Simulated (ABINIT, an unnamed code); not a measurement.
# Excitons of BeS (F-43m): kernels and approximations, part 2 of 3

Aim: the absorption spectrum of BeS (F-43m) with electron-hole interaction, and what each part of the kernel does.

ABINIT 10.8.3.22 (patched build) and the unnamed code; PBE and many-body steps on it, plane waves. Known limits of the many-body steps: not at the basis limit; coarse k mesh; bindings not settled in the k mesh.

So far. Step 4 (Self-energy, 4×4×4 mesh, 30 bands, screening to 119.7 …): The gap on the mesh goes from 3.11 eV to 4.37 eV, a correction of +1.26 eV. Step 5 (Excitons): The lowest state lies at 6.268 eV, 0.654 eV under the direct gap.

The database entry behind the starting cell differs from later determinations by our own check (0.1 to 0.3 % short, probably kX units), so it need not match the best structure at ambient conditions.

### Step 6. Triplet (no exchange term)

Level of this step: Bethe-Salpeter equation on PBE with a scissors shift, plane waves, norm-conserving pseudopotentials (ABINIT).

Contents of run.abi:

```
acell 3*1.0 Angstrom
rprim 
  0.000000000000 2.425000000000 2.425000000000
  2.425000000000 -0.000000000000 2.425000000000
  2.425000000000 2.425000000000 -0.000000000000
ntypat 2
znucl 4 16
natom 2
typat 1 2
xred 
  0.000000000000 0.000000000000 0.000000000000
  0.250000000000 0.250000000000 0.250000000000
pp_dirpath "pseudos"
pseudos "Be.upf, S.upf"
ecut 38
ngkpt 4 4 4
nshiftk 1
shiftk 0 0 0
kptopt 1
chksymbreak 0
istwfk *1
occopt 1
irdwfk 1
optdriver 99
bs_calctype 1
mbpt_sciss 1.258 eV
bs_loband 3
nband 9
bs_exchange_term 0
bs_coulomb_term 11
bs_coupling 0
bs_algorithm 1
bs_freq_mesh 0 11 0.1 eV
zcut 0.15 eV
ecuteps 4
ecutwfn 19
inclvkb 2
irdscr 1
indata_prefix "in"
outdata_prefix "out"
tmpdata_prefix "tmp"
```

Started as:

```sh
$ abinit run.abi > log
```

Numbers of over 12 decimals in the logs are rounded to 6 here.

The program printed:

```text
.Version 10.8.3.22 of ABINIT. v10.8.2 released Aug 2026.

 Symmetries : space group F-4 3 m (#216); Bravais cF (face-center cubic)
[... echo of the input left out ...]
== DATASET  1 ==================================================================
-   mpi_nproc: 1, omp_nthreads: -1 (-1 if OMP is not activated)

--- !DatasetInfo
iteration_state: {dtset: 1, }
dimensions: {natom: 2, nkpt: 8, mband: 9, nsppol: 1, nspinor: 1, nspden: 1, mpw: 778, }
cutoff_energies: {ecut:  19.0, pawecutdg:  -1.0, }
electrons: {nelect:   1.00000000E+01, charge:   0.00000000E+00, occopt:   1.00000000E+00, tsmear:   1.00000000E-02, }

 Exciton: Calculation of dielectric properties by solving the Bethe-Salpeter equation
 in frequency domain and reciprocal space on a transitions basis set.
 Based on a program developed by L. Reining, V. Olevano, F. Sottile,
 S. Albrecht, and G. Onida. Incorporated in ABINIT by M. Giantomassi.

.Using double precision arithmetic ; gwpc =  8

[... cell and pseudopotentials left out ...]
--------------------------------------------------------------------------------

 ==== K-mesh for the wavefunctions ====
 Number of points in the irreducible wedge :     8
[... list of points left out ...]
 Together with 24 symmetry operations and time-reversal symmetry
 yields    64 points in the full Brillouin Zone.

 ==== Q-mesh for the screening function ====
 Number of points in the irreducible wedge :     8
[... list of points left out ...]
 Together with 24 symmetry operations and time-reversal symmetry
 yields    64 points in the full Brillouin Zone.

 vcoul_init : cutoff-mode = AUXILIARY_FUNCTION
 q-points for optical limit:   1
     1)      0.000010    0.000020    0.000030
 setmesh: FFT mesh size selected  =    20x   20x   20
[...]
average of density, n =  0.051905
 r_s =    1.6630
 omega_plasma =   21.9766 [eV]

. Writing resonant excitonic Hamiltonian on file out_BSR; file size=   0.00 [Gb].
 Direct diagonalization of the resonant excitonic Hamiltonian, Matrix size= 768
. Using LAPACK sequential version.
 Excitonic eigenvalues in eV up to n=   32
   6.13037   6.15614   6.16223   6.19876   6.20767   6.21217   6.27891   6.28835
   6.29105   6.34518   6.35526   6.36152   6.39778   6.43402   6.43810   6.47337
   6.47636   6.49911   6.64485   6.64862   6.65183   6.65845   6.66396   6.66571
   6.72169   6.72409   6.73166   6.74552   6.74751   6.75199   6.79646   6.79746

 First excitonic eigenvalue=    6.13 [eV]
 Last  excitonic eigenvalue=   18.45 [eV]

 GW  direct gap       6.92  0.00 [eV]
 EXC direct gap       6.13  0.00 [eV]
 EXC binding energy   0.79  0.00 [eV]

 Excitonic eigenvalues up to the GW energy gap [eV]
  1 (  6.13  0.00)
  2 (  6.16  0.00)
  3 (  6.16  0.00)
[...]
45 (  6.90  0.00)
 46 (  6.90  0.00)

 Macroscopic dielectric function:
 omega [eV] <KS_RPA_nlf>  <GW_RPA_nlf>  <BSE>
   0.0000   6.3906   0.0000   5.5685   0.0000   6.6800   0.0000
   0.1000   6.3918   0.0034   5.5692   0.0020   6.6812   0.0039
   0.2000   6.3952   0.0069   5.5712   0.0041   6.6851   0.0078
[...]
0.8000   6.4649   0.0283   5.6125   0.0167   6.7638   0.0320
   0.9000   6.4849   0.0321   5.6244   0.0189   6.7865   0.0363

 Writing KS-RPA macroscopic dielectric function without local fields to file: out_RPA_NLF_MDF
 Writing GW-RPA macroscopic dielectric function without local fields to file: out_GW_NLF_MDF
 Writing EXC Macroscopic dielectric function to file: out_EXC_MDF

== END DATASET(S) ==============================================================
================================================================================

 -outvars: echo values of variables after computation  --------
           etotal      0.0000000000E+00
            nband           9
             nkpt           8
          spgroup         216
 [... the other variables as echoed above ...]

 Calculation completed.
```

The lowest triplet lies at 6.130 eV; without spin-orbit coupling triplets are dark, so no spectrum is read.

### Step 7. Beyond Tamm-Dancoff

run.abi, as its differences from that of step 6:

```diff
@@ -28,5 +28,5 @@
 nband 9
-bs_exchange_term 0
+bs_exchange_term 1
 bs_coulomb_term 11
-bs_coupling 0
+bs_coupling 1
 bs_algorithm 1
```

Started as:

```sh
$ abinit run.abi > log
```

The program printed:

```text
.Version 10.8.3.22 of ABINIT. v10.8.2 released Aug 2026.

 Symmetries : space group F-4 3 m (#216); Bravais cF (face-center cubic)
[... echo of the input left out ...]
== DATASET  1 ==================================================================
-   mpi_nproc: 1, omp_nthreads: -1 (-1 if OMP is not activated)

--- !DatasetInfo
iteration_state: {dtset: 1, }
dimensions: {natom: 2, nkpt: 8, mband: 9, nsppol: 1, nspinor: 1, nspden: 1, mpw: 778, }
cutoff_energies: {ecut:  19.0, pawecutdg:  -1.0, }
electrons: {nelect:   1.00000000E+01, charge:   0.00000000E+00, occopt:   1.00000000E+00, tsmear:   1.00000000E-02, }

 Exciton: Calculation of dielectric properties by solving the Bethe-Salpeter equation
 in frequency domain and reciprocal space on a transitions basis set.
 Based on a program developed by L. Reining, V. Olevano, F. Sottile,
 S. Albrecht, and G. Onida. Incorporated in ABINIT by M. Giantomassi.

.Using double precision arithmetic ; gwpc =  8

[... cell and pseudopotentials left out ...]
--------------------------------------------------------------------------------

 ==== K-mesh for the wavefunctions ====
 Number of points in the irreducible wedge :     8
[... list of points left out ...]
 Together with 24 symmetry operations and time-reversal symmetry
 yields    64 points in the full Brillouin Zone.

 ==== Q-mesh for the screening function ====
 Number of points in the irreducible wedge :     8
[... list of points left out ...]
 Together with 24 symmetry operations and time-reversal symmetry
 yields    64 points in the full Brillouin Zone.

 vcoul_init : cutoff-mode = AUXILIARY_FUNCTION
 q-points for optical limit:   1
     1)      0.000010    0.000020    0.000030
 setmesh: FFT mesh size selected  =    20x   20x   20
[...]
q = (  0.000000  0.000000  0.842171) [r.l.u.]
 q = (  0.000000  0.729341  0.729341) [r.l.u.]
 q = (  0.729341  0.000000  0.729341) [r.l.u.]
 q = (  0.729341  0.729341  0.000000) [r.l.u.]
 Number of electrons calculated from density =    9.9902; Expected =   10.0000
 average of density, n =  0.051905
 r_s =    1.6630
 omega_plasma =   21.9766 [eV]

. Writing resonant excitonic Hamiltonian on file out_BSR; file size=   0.00 [Gb].
. Writing coupling excitonic Hamiltonian on file out_BSC; file size=   0.00 [Gb].
. Direct diagonalization of the full excitonic Hamiltonian, Matrix size= 1536
. Using LAPACK sequential version to solve FHv = ev with H positive definite.
 First excitonic eigenvalue:    6.27 [eV].
 Last  excitonic eigenvalue:   18.48 [eV].

 GW  direct gap       6.92  0.00 [eV]
 EXC direct gap       6.27  0.00 [eV]
 EXC binding energy   0.65  0.00 [eV]

 Excitonic eigenvalues up to the GW energy gap [eV]
769 (  6.27  0.00)
770 (  6.27  0.00)
771 (  6.28  0.00)
[...]
813 (  6.90  0.00)
814 (  6.90  0.00)

 Macroscopic dielectric function:
 omega [eV] <KS_RPA_nlf>  <GW_RPA_nlf>  <BSE>
   0.0000   6.3906   0.0000   5.5685   0.0000   5.8033  -0.0000
   0.1000   6.3918   0.0034   5.5692   0.0020   5.8042   0.0029
   0.2000   6.3952   0.0069   5.5712   0.0041   5.8071   0.0058
[...]
0.8000   6.4649   0.0283   5.6125   0.0167   5.8654   0.0237
   0.9000   6.4849   0.0321   5.6244   0.0189   5.8823   0.0268

 Writing KS-RPA macroscopic dielectric function without local fields to file: out_RPA_NLF_MDF
 Writing GW-RPA macroscopic dielectric function without local fields to file: out_GW_NLF_MDF
 Writing EXC Macroscopic dielectric function to file: out_EXC_MDF

== END DATASET(S) ==============================================================
================================================================================

 -outvars: echo values of variables after computation  --------
           etotal      0.0000000000E+00
            nband           9
             nkpt           8
          spgroup         216
 [... the other variables as echoed above ...]

 Calculation completed.
```

Numbers from this step:

```yaml
direct_gap_of_the_transition_levels: 6.923 eV
transitions_in_the_window: 768
lowest_state: 6.27 eV
binding_of_the_lowest_state_below_the_direct_gap: 0.6525 eV
coulomb_term_of_one_mesh_cell: 0.5836 eV
```

The binding is 1.1 times the screened Coulomb term of one mesh cell (0.58 eV), so it is not shown settled.

The lowest state lies at 6.270 eV, 0.653 eV under the direct gap.

### Step 8. RPA with local fields (no direct term)

run.abi, as its differences from that of step 7:

```diff
@@ -29,6 +29,6 @@
 bs_exchange_term 1
-bs_coulomb_term 11
-bs_coupling 1
-bs_algorithm 1
-bs_freq_mesh 0 11 0.1 eV
+bs_coulomb_term 0
+bs_coupling 0
+bs_algorithm 2
+bs_freq_mesh 0 13 0.1 eV
 zcut 0.15 eV
@@ -38,2 +38,4 @@
 irdscr 1
+bs_haydock_niter 300
+bs_haydock_tol -0.02 0
 indata_prefix "in"
```

Started as:

```sh
$ abinit run.abi > log
```

The program printed:

```text
.Version 10.8.3.22 of ABINIT. v10.8.2 released Aug 2026.

 Symmetries : space group F-4 3 m (#216); Bravais cF (face-center cubic)
[... echo of the input left out ...]
== DATASET  1 ==================================================================
-   mpi_nproc: 1, omp_nthreads: -1 (-1 if OMP is not activated)

--- !DatasetInfo
iteration_state: {dtset: 1, }
dimensions: {natom: 2, nkpt: 8, mband: 9, nsppol: 1, nspinor: 1, nspden: 1, mpw: 778, }
cutoff_energies: {ecut:  19.0, pawecutdg:  -1.0, }
[...]
0.1000   6.3918   0.0034   5.5692   0.0020   5.2095   0.0017
   0.2000   6.3952   0.0069   5.5712   0.0041   5.2112   0.0034
[...]
0.8000   6.4649   0.0283   5.6125   0.0167   5.2454   0.0138
   0.9000   6.4849   0.0321   5.6244   0.0189   5.2552   0.0156

== END DATASET(S) ==============================================================
================================================================================

 -outvars: echo values of variables after computation  --------
           etotal      0.0000000000E+00
            nband           9
             nkpt           8
          spgroup         216
 [... the other variables as echoed above ...]

 Calculation completed.
```

This step gave:

- direct gap of the transition levels: 6.923 eV
- transitions in the window: 768

### Step 9. Dielectric constant by perturbation theory

This step: unnamed code; DFT, PBE, linear response to an electric field, plane waves, PAW.

The response to a uniform field gives ε∞, a yardstick for the screening that GW builds on its mesh.

Contents of input.yaml:

```yaml
crystal:
  lattice:
    - [0.0, 2.425, 2.425]
    - [2.425, 0.0, 2.425]
    - [2.425, 2.425, 0.0]
  atoms:
    - { symbol: Be, position: [0.0, 0.0, 0.0] }
    - { symbol: S, position: [0.25, 0.25, 0.25] }
kpoints:
  mp_grid: { grid: [8, 8, 8] }
hamiltonian:
  xc: pbe
scf:
  occupations: { method: fixed }
dielectric: {}
```

Started as:

```sh
$ dft run input.yaml --threads 1 --pin off --max-ram 1382MiB --backend cpu --events-out ev --progress --plain --runs-dir out
```

The program printed:

```text
Engine: dft, aarch64-unknown-linux-gnu
Pseudopotentials: kind: paw
Pseudopotential: Be, paw, valence charge 2, recommended cutoff 420 eV (normal), Be.paw
Pseudopotential: S, paw, valence charge 6, recommended cutoff 420 eV (normal), S.paw
Functional definition: PBE
  parameter kappa = 0.804
  parameter beta = 0.066725
  exchange = pbe_x(kappa = kappa, mu = beta*pi^2/3)
  correlation = pbe_c(beta = beta)
[...]
site 0:
         1.60171   -0.00000    0.00000
         0.00000    1.60171    0.00000
        -0.00000    0.00000    1.60171
    site 1:
        -1.60171    0.00000   -0.00000
         0.00000   -1.60171   -0.00000
         0.00000   -0.00000   -1.60171
  Z* charge neutrality: 2.016e-4 e pre-enforcement
  solved inside a basis spanned on kpoints, on 8×8×8 k-points, its susceptibility summed on 12×12×12: ε∞ is read to err by 1.3e-2, Z* by 6.5e-3 e (field_mesh: kpoints solves on kpoints); Z* is corrected for what the basis lacks
[key lines of the parts left out:]
SCF converged after 7 iterations
Free energy (F): -996.963258 eV
Fermi energy:    5.339895 eV
```

The job ended after 14 s (1 thread; peak memory 0.33 GiB).

The field response gives a mean ε∞ of 5.27, which the model screening below takes as its input.

### Step 10. Model screening

This step: ABINIT 10.8.3.22 (patched build); Bethe-Salpeter equation on PBE with a scissors shift, plane waves, norm-conserving pseudopotentials.

run.abi, as its differences from that of step 8:

```diff
@@ -29,3 +29,3 @@
 bs_exchange_term 1
-bs_coulomb_term 0
+bs_coulomb_term 21
 bs_coupling 0
@@ -37,3 +37,4 @@
 inclvkb 2
-irdscr 1
+mdf_epsinf 5.27
+irdden 1
 bs_haydock_niter 300
```

Started as:

```sh
$ abinit run.abi > log
```

The program printed:

```text
.Version 10.8.3.22 of ABINIT. v10.8.2 released Aug 2026.

 Symmetries : space group F-4 3 m (#216); Bravais cF (face-center cubic)
[... echo of the input left out ...]
== DATASET  1 ==================================================================
-   mpi_nproc: 1, omp_nthreads: -1 (-1 if OMP is not activated)

--- !DatasetInfo
iteration_state: {dtset: 1, }
dimensions: {natom: 2, nkpt: 8, mband: 9, nsppol: 1, nspinor: 1, nspden: 1, mpw: 778, }
cutoff_energies: {ecut:  19.0, pawecutdg:  -1.0, }
[...]
0.1000   6.3918   0.0034   5.5692   0.0020   6.0618   0.0029
   0.2000   6.3952   0.0069   5.5712   0.0041   6.0647   0.0058
[...]
0.8000   6.4649   0.0283   5.6125   0.0167   6.1236   0.0239
   0.9000   6.4849   0.0321   5.6244   0.0189   6.1406   0.0271

== END DATASET(S) ==============================================================
================================================================================

 -outvars: echo values of variables after computation  --------
           etotal      0.0000000000E+00
            nband           9
             nkpt           8
          spgroup         216
 [... the other variables as echoed above ...]

 Calculation completed.
```

This step gave:

```
direct gap of the transition levels : 6.923 eV
transitions in the window           : 768
Coulomb term of one mesh cell       : 0.6348 eV
```

The ε₂ has structure finer than the step of the table below, so its rows give means over 0.5 eV, whole bins alone (the curve runs from 0 to 13 eV). Peaks (eV: height): BSE 6.30: 34.8, 7.30: 20.3; no electron-hole interaction 7.40: 23.6, 8.00: 32.6; Kohn-Sham, no shift 6.10: 23.7, 6.70: 34.3, 12.10: 5.84.

Mean over the three Cartesian directions of q; broadening 0.15 eV; transition window only. Limits: finite bands, cutoff and mesh; coarse k mesh; exciton not shown settled in the k mesh. The ε₂ by photon energy; means over each step:

```
photon energy (eV)     BSE  no electron-hole interaction  Kohn-Sham, no shift
               0.5  0.0148                        0.0103               0.0174
               1.0  0.0305                        0.0212               0.0361
               1.5  0.0484                        0.0331               0.0576
               2.0  0.0699                        0.0468               0.0839
               2.5  0.0975                        0.0634                0.118
               3.0   0.135                        0.0843                0.167
               3.5   0.190                         0.112                0.241
               4.0   0.277                         0.151                0.368
               4.5   0.433                         0.208                0.623
               5.0   0.770                         0.301                 1.36
               5.5    1.81                         0.473                 6.76
               6.0    10.8                         0.872                 18.0
               6.5    27.7                          2.60                 22.7
               7.0    15.4                          12.3                 24.2
               7.5    16.1                          19.1                 12.6
               8.0    9.41                          27.3                 5.53
               8.5    6.66                          17.7                 2.93
               9.0    3.23                          8.89                 2.42
               9.5    2.00                          4.65                 1.69
              10.0    1.55                          2.42                 1.83
              10.5    1.59                          1.78                 2.91
              11.0    1.68                          1.86                 3.04
              11.5    2.51                          2.27                 2.99
              12.0    3.36                          2.97                 4.08
              12.5    3.21                          3.34                 3.12
```

### Step 11. Empty states on the mesh, 6×6×6 mesh, 19 bands

This step: DFT, PBE, plane waves, norm-conserving pseudopotentials.

Contents of run.abi:

```
acell 3*1.0 Angstrom
rprim 
  0.000000000000 2.425000000000 2.425000000000
  2.425000000000 -0.000000000000 2.425000000000
  2.425000000000 2.425000000000 -0.000000000000
ntypat 2
znucl 4 16
natom 2
typat 1 2
xred 
  0.000000000000 0.000000000000 0.000000000000
  0.250000000000 0.250000000000 0.250000000000
pp_dirpath "pseudos"
pseudos "Be.upf, S.upf"
ecut 38
ngkpt 6 6 6
nshiftk 1
shiftk 0.11 0.21 0.31
kptopt 3
chksymbreak 0
iscf -2
irdden 1
istwfk *1
nband 19
nbdbuf 4
tolwfr 1e-09
nstep 60
prtvol 0
indata_prefix "in"
outdata_prefix "out"
tmpdata_prefix "tmp"
```

Started as:

```sh
$ abinit run.abi > log
```

The program printed:

```text
.Version 10.8.3.22 of ABINIT. v10.8.2 released Aug 2026.

 Symmetries : space group F-4 3 m (#216); Bravais cF (face-center cubic)
[... echo of the input left out ...]
== DATASET  1 ==================================================================
-   mpi_nproc: 1, omp_nthreads: -1 (-1 if OMP is not activated)

--- !DatasetInfo
iteration_state: {dtset: 1, }
dimensions: {natom: 2, nkpt: 216, mband: 19, nsppol: 1, nspinor: 1, nspden: 1, mpw: 2174, }
cutoff_energies: {ecut:  38.0, pawecutdg:  -1.0, }
[...]
-3.49631   -0.36176    0.13493    0.13803    0.13962    0.34637    0.35075    0.35202
   0.36411    0.59709    0.60486    0.68914    0.75098    0.75145    0.75950    0.94556
   1.17922    1.18090    1.18785
 prteigrs : prtvol=0 or 1, do not print more k-points.

== END DATASET(S) ==============================================================
================================================================================

 -outvars: echo values of variables after computation  --------
            nband          19
             nkpt         216
          spgroup         216
 [... the other variables as echoed above ...]

 Calculation completed.
```

Numbers from this step:

* gap: 3.199 eV
* k of the valence top: 0.0183, 0.035, 0.0517
* k of the conduction bottom: 0.0183, -0.465, -0.4483
* least direct gap: 5.626 eV
* k points computed: 216
* lowest point of the top converged band, above the valence top: 16.87 eV

On this mesh the gap is 3.199 eV.

(Part 2 of 3 ends here.)

[Paths, hosts, dates, memory and timing lines, banners, echoed tables and standing remarks are left out of the program output.]

[Logs are printed without paths, hosts, clocks, repeated set-up lines and the standing remarks that a program may print on its own settings, such as how far it seeks lower states.]

[Runs of the session that timed out or met a known fault of the program may be left out.]

[Hosts, paths, dates, database ids (printed as entryN), source tags and the programs' standing remarks are cut or masked in the printed files.]

[G0W0 gaps are taken among the corrected bands and points alone; a level outside them can change the order at an edge.]

[Where the unnamed code stands beside ABINIT at settings called matched, ABINIT's density can come from a denser mesh and the files from another edition; pairs whose starting gaps differed by over 0.03 eV were left out, so agreement reads better than it is.]
